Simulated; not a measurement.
# Charge state −1 of P_C in C (Fd-3m), part 2 of 2

One charge state (−1) of a substitutional impurity in C (Fd-3m), run in a cell of 128 host atoms with 1 C taken out and 1 P put in.

Plane-wave PAW DFT, PBEsol; relaxation and single points of a defect supercell at fixed charge in a uniform background.

So far: The structure; Relaxation, PBEsol.

## (3) Single point

Level of this step: plane-wave PAW DFT, PBEsol; single point of a charged defect supercell on the structure relaxed with PBEsol; PAW set soft_1.

Defect states can disperse in a cell of this size, so the energy is taken again at a 2×2×2 shifted mesh, on the relaxed structure. This run also reports how far each state near the gap is spread, and the spin density at the nuclei.

The sampling is now a 2×2×2 shifted mesh.

qm1_M2.point/input.yaml

```yaml
crystal:
  checkpoint: "../qm1_M2.relax.run"
  host: checkpoint
total_charge: -1
basis:
  ecutwfc: 420
  xc_grid: 2
hamiltonian:
  xc: pbesol
  pseudopotentials: { kind: paw, paw: { folder: soft_1 }, xc_functional: pbe }
kpoints:
  mp_grid: { grid: [2, 2, 2], shift: [0.5, 0.5, 0.5] }
magnetization:
  spin_polarized: true
  initial_magnetization: 2
  spin_locking: { lock_magnetization: hard }
scf:
  occupations: { method: fermi_dirac, width: 0.01 }
  max_iter: 60
output:
  forces: true
  eigenvalues: true
  charged_corrections:
    epsilon: 5.87
    static_epsilon: 5.87
    defect_position: [0.5, 0.5, 0.5]
  eigenstates: { localisation: true }
  populations: true
  efg: {}
checkpoint:
  read: "../qm1_M2.relax.run"
  write: "../qm1_M2.point.run"
  compress: false
  write_wavefunctions: false
  write_every: 100000
```

The run is started by

```
dft run input.yaml --threads 4 --pin off --max-ram 7536MiB --backend cpu --events-out ev --progress --plain --runs-dir out
```

Numbers of over 12 decimals in the logs are rounded to 6 here.

The program printed:

```text
[...]
Warning: the atoms were moved onto the symmetric positions of the space group found under crystal.symmetry.tolerance 1.0e-5 (fractional; [...]
Warning: checkpoint.read: the run can stay near the saved state's solution: 66 site(s) moved relative to the saved geometry (max |Δs| = 4.440e-6 fractional); [...]
crystal.checkpoint: the structure is that of <dir>, a `relax` run, at its step 12: its result, under pbesol at a charge of -1 e; 128 atoms read, 0 with a starting moment; crystal.structure_sha256 for this input is
[...]
Crystal: 128 atoms, lattice volume = 718.100 Å³
Basis set: ecut = 420 eV, 14163 PW (Γ), exchange–correlation on 144×144×144 points (8 copies of the dense FFT grid, shifted against one another)
Bands: 386, of which v1, the nominal top of the filled ones, is band 257 counted from 1 (256 counted from 0)
Symmetry: 2 space group operations
[...]
k-points: 3 of 8 (time reversal used)
[...]
Starting moments: Σ|m| = 2 μB on 128 of 128 sites; this step starts from the density that it was given
[...]
iter 1 solved again at ethr=5.79e-5 eV; its pass at ethr=3.10e-3 eV (dr2=2.98e-1 eV) is discarded
[...]
SCF iter   9: F=-32042.342917 eV  HF=-32042.342917 eV  |F-HF|=4.00e-11  |Δ(HF+E_count)|=  3.06e-10  Δρ=9.38e-8 (↑9.38e-8 ↓6.69e-8)  dr2=1.25e-10  dr2_m=1.37e-11  M=2.000 μB ∫|m|=2.000 μB  ethr=1.00e-12  ⟨swp⟩=1.0  Hψ=5291  notcnv=0
SCF 1 converged in 9 iterations: F = -32042.342917 eV  dr2 = 1.25e-10
[...]
SCF converged after 9 iterations
Stability checked in part: among states of this total moment the steps that led to this state did not find it unstable. No probe was made; neither looks for a lower state of another moment (fixed_total_moment; see scf.lower_state_search)
an eigenvalue changed by more than its tolerance at an iteration that met the thresholds in force, so the SCF went on 1 time: the last check was not made
the last check of whether an eigenvalue changes by more than its tolerance under the output density was not made (no_room)
Magnetization: 2.0000 μB (258.0000 up, 256.0000 down)
Absolute magnetization: 2.0005 μB (∫|ρ↑−ρ↓|, with the PAW one-centre terms)
[...]
Per-site moments (μB) at R_I (Å): [(0.00316733, 0.632822), (0.00323985, 0.634309), (0.0034759, 0.633988), [... 125 left out ...]
Free energy (F): -32042.342917 eV
[...]
Internal energy: -32042.337687 eV  (E = F + TS)
E sigma→0 (E₀):  -32042.340302 eV
Entropy (-TS):   -0.005230 eV (-0.041 meV/atom)
Fermi energy:    17.836378 (↑ 17.951757, ↓ 15.592150) eV
[...]
--- Forces (eV/Å), atoms counted from 1 ---
  atom   1  C      0.18736212     0.02917896     0.02917896
  atom   2  C     -0.01249364    -0.04622130    -0.04622130
  [... 50 atoms left out ...]
  atom  53  C      0.19707514    -0.17948422    -0.17948422
  atom  54  C     -0.39055429     0.14380943     0.14380943
  [... 22 atoms left out ...]
  atom  77  C     -0.21612932     0.08919705    -0.08012267
  atom  78  C     -0.44544629    -0.10980554     0.03045177
  [... 5 atoms left out ...]
  atom  84  C     -0.44544629     0.03045177    -0.10980554
  atom  85  P      1.50927113     0.01258298     0.01258298
  atom  86  C     -0.17502372    -0.14632379    -0.14632379
  atom  87  C     -0.10555621     0.10142004    -0.11305920
  [... 5 atoms left out ...]
  atom  93  C     -0.10555621    -0.11305920     0.10142004
  [... 23 atoms left out ...]
  atom 117  C      0.10794987     0.21893732     0.21893732
  [... 11 atoms left out ...]
  max |Σ_I F_I| component: 2.53e-6 eV/Å
--- PAW observables at the nuclei: V_zz in 10²¹ V/m², potentials from the cell's mean, atoms counted from 1 ---
  [... 104 lines on atoms farther from the defect left out ...]
  atom  53  C  V_zz =    +0.252731   η = 0.9880   by run symmetry: allowed
            electrostatic potential = -419.327866 V   contact ρ = 860.168908 e/Å³   contact ρ_s (e/Å³): all electrons +0.258313, valence +0.259597
  atom  54  C  V_zz =    -0.948361   η = 0.0875   by run symmetry: allowed
[...]
atom  77  C  V_zz =    +0.361694   η = 0.6537   by run symmetry: allowed
[...]
atom  78  C  V_zz =    -0.929073   η = 0.1704   by run symmetry: allowed
[...]
atom  84  C  V_zz =    -0.929073   η = 0.1704   by run symmetry: allowed
[...]
atom  85  P  V_zz =    +0.547336   η = 0.8139   by run symmetry: allowed
[...]
atom  86  C  V_zz =    -0.981829   η = 0.0034   by run symmetry: allowed
[...]
atom  87  C  V_zz =    -0.289007   η = 0.9250   by run symmetry: allowed
[...]
atom  93  C  V_zz =    -0.289007   η = 0.9250   by run symmetry: allowed
[...]
atom 117  C  V_zz =    -0.244048   η = 0.8135   by run symmetry: allowed
[...]
--- Charged-cell corrections in eV (Makov–Payne, q = -1.000 e, ε = 5.870) ---
[...]
E_corr1          = +0.395605  (monopole, q²α_M/2εL)
[...]
--- Band table (eV; the first three rows and the last of 6) ---
[...]
[... further k-points left out ...]
--- Löwdin populations: 128 sites ---
  site symbol       q [e]    m [muB]
     0      C      3.9941     0.0076
     1      C      3.9954     0.0083
  [... 50 atoms left out ...]
    52      C      4.0005     0.0225
    53      C      4.2135     0.0442
  [... 22 atoms left out ...]
    76      C      3.9991     0.0247
    77      C      4.2124     0.0303
  [... 5 atoms left out ...]
    83      C      4.2124     0.0303
    84      P      3.7320     0.1975
    85      C      4.2167     0.0419
    86      C      3.9971     0.0163
  [... 5 atoms left out ...]
    92      C      3.9971     0.0163
  [... 23 atoms left out ...]
   116      C      3.9987     0.0175
  [... 11 atoms left out ...]
  spilling = 0.003770 (of n_electrons = 514.000000)
```

Wall time 3.8 min (4 threads of Arm Neoverse V2, shared host); peak memory 5.3 GiB; 15 min of CPU time.

Under PBEsol at a 2×2×2 shifted mesh the largest force component on this structure is 1.51 eV/Å, so it isn't at rest in these settings.

From eigenstates.tsv, first k-point; energies on the run's zero. The participation number counts the atoms that a state is spread over, of 128; bands count from 0.

```csv
spin,band,energy (eV),occupation,participation,largest share on,share
down,250,12.211,1.00,89.8,C86,0.03
down,251,12.419,1.00,125.8,C72,0.01
down,252,12.430,1.00,123.8,C54,0.01
down,253,12.956,1.00,126.4,C86,0.01
down,254,13.441,1.00,127.1,C127,0.01
down,255,13.451,1.00,127.0,C54,0.01
down,256,17.893,0.00,40.6,P85,0.12
down,257,17.914,0.00,45.4,P85,0.11
down,258,18.035,0.00,65.8,P85,0.08
down,259,18.159,0.00,121.4,C86,0.01
down,260,18.169,0.00,123.1,C86,0.01
up,253,12.935,1.00,126.5,C86,0.01
up,254,13.424,1.00,127.1,C127,0.01
up,255,13.434,1.00,127.0,C54,0.01
up,256,17.713,1.00,28.7,P85,0.15
up,257,17.744,1.00,31.3,P85,0.14
up,258,17.949,0.57,53.3,P85,0.09
up,259,18.125,0.00,121.2,C86,0.01
up,260,18.136,0.00,123.0,C86,0.01
up,261,18.184,0.00,120.6,C43,0.01
up,262,18.378,0.00,112.9,P85,0.02
up,263,18.389,0.00,113.7,P85,0.02
```

Löwdin populations of the atoms near the centre, and their excess over far atoms of the same element, which can also hold differences between inequivalent host sites (the log counts sites from 0):

```csv
atom,distance from the centre (Å),electrons,excess
P85,0.06,3.732,-
C86,1.68,4.217,0.222
C54,1.70,4.214,0.219
C78,1.71,4.212,0.217
C84,1.71,4.212,0.217
C117,2.53,3.999,0.004
C87,2.54,3.997,0.002
C53,2.54,4.000,0.006
```

The largest moments in the atoms' spheres: P85 0.06, C54 0.02, C86 0.02, C84 0.01, C78 0.01, C91 0.01 μB.

Contact couplings A = (2/3) μ0 ge μB gN μN ρs / (2S h), for each element's most abundant magnetic isotope:

```csv
atom,isotope,distance from the centre (Å),contact spin density (e/Å³),A (MHz)
P85,31P,0.06,0.519,69.6
C54,13C,1.70,0.462,38.5
C86,13C,1.68,0.446,37.1
C78,13C,1.71,0.371,30.9
C84,13C,1.71,0.371,30.9
C77,13C,2.55,0.304,25.4
C83,13C,2.55,0.304,25.4
C108,13C,2.94,0.295,24.6
C48,13C,2.96,0.284,23.6
C60,13C,2.96,0.284,23.6
```

From the caveats of place-levels on the PBEsol run of this state at a 2×2×2 shifted mesh, each cut to its opening words:

- charge −1 (2 μB): it parts from the run at its places by a charge that spreads by about 2.6 Å along one vector (1.4 Å or more is wide), by its potential at epsilon 5.87, taken [...]
- charge −1 (2 μB): its moments are held at its close (magnetization.spin_locking), by a field of 0.111 eV a Bohr magneton, and its energy and levels are of the state that this [...]

## (4) Outcome

- charge: −1
- total moment: 2.00 μB, locked in the input
- energy over the lowest state of this charge, uncorrected: 0.07 eV
- energy gained in the first finished relaxation of this state as set up: 10.32 eV, from the randomly displaced start
- largest displacement from the ideal sites: 0.18 Å
- neighbours of P85: C 1.68, C 1.68, C 1.72, C 1.72, C 2.50, C 2.50, C 2.52, C 2.52, C 2.53, C 2.55 Å
- move of P85 off its site: 0.06 Å
- states at the filling edge: filled in part

At charge −1 the cell relaxes by 10.32 eV from its start (a figure that depends in part on that start) in its first finished relaxation; after the last one (PBEsol) atoms stand up to 0.18 Å from the ideal sites. place-levels (PBEsol) holds charge −1 at 0 μB (lowest) and 2 μB (0.06 eV over the lowest), and puts (0/−1) at 4.15 eV (with band filling) above the valence top, with a gap of 4.02 eV. Another run of this charge, with another spin or start, lies 0.07 eV lower under PBEsol at a 2×2×2 shifted mesh, a margin that sampling or further relaxation can turn. The energy fell by 10.319 eV from the randomly displaced start; against the sites as typed, C84 ends farthest off, by 0.18 Å, once the mean shift is taken out. Under PBEsol at a 2×2×2 shifted mesh, some levels at the filling edge are filled in part, under a smearing of 0.01 eV. Under PBEsol the spin or a carrier reads as spread out; as far as it is, those hyperfine couplings shrink as the cell grows and aren't those of a centre alone. What this leaves open: PBEsol makes the gap too small and tends to spread out bound carriers; force components of up to 1.51 eV/Å remain in a run at the final settings.

[Logs are printed without paths, hosts, clocks, repeated set-up lines and the standing remarks that a program may print on its own settings, such as how far it seeks lower states.]

[Hosts, paths, dates, database ids (printed as entryN), source tags and the programs' standing remarks are cut or masked in the printed files.]

[A defect's name tells the site on which it was built; relaxed atoms can leave that site.]

[For some hosts the program warned that the k-mesh of the response run may be too coarse for force constants and the static dielectric constant; such warnings are not shown here.]
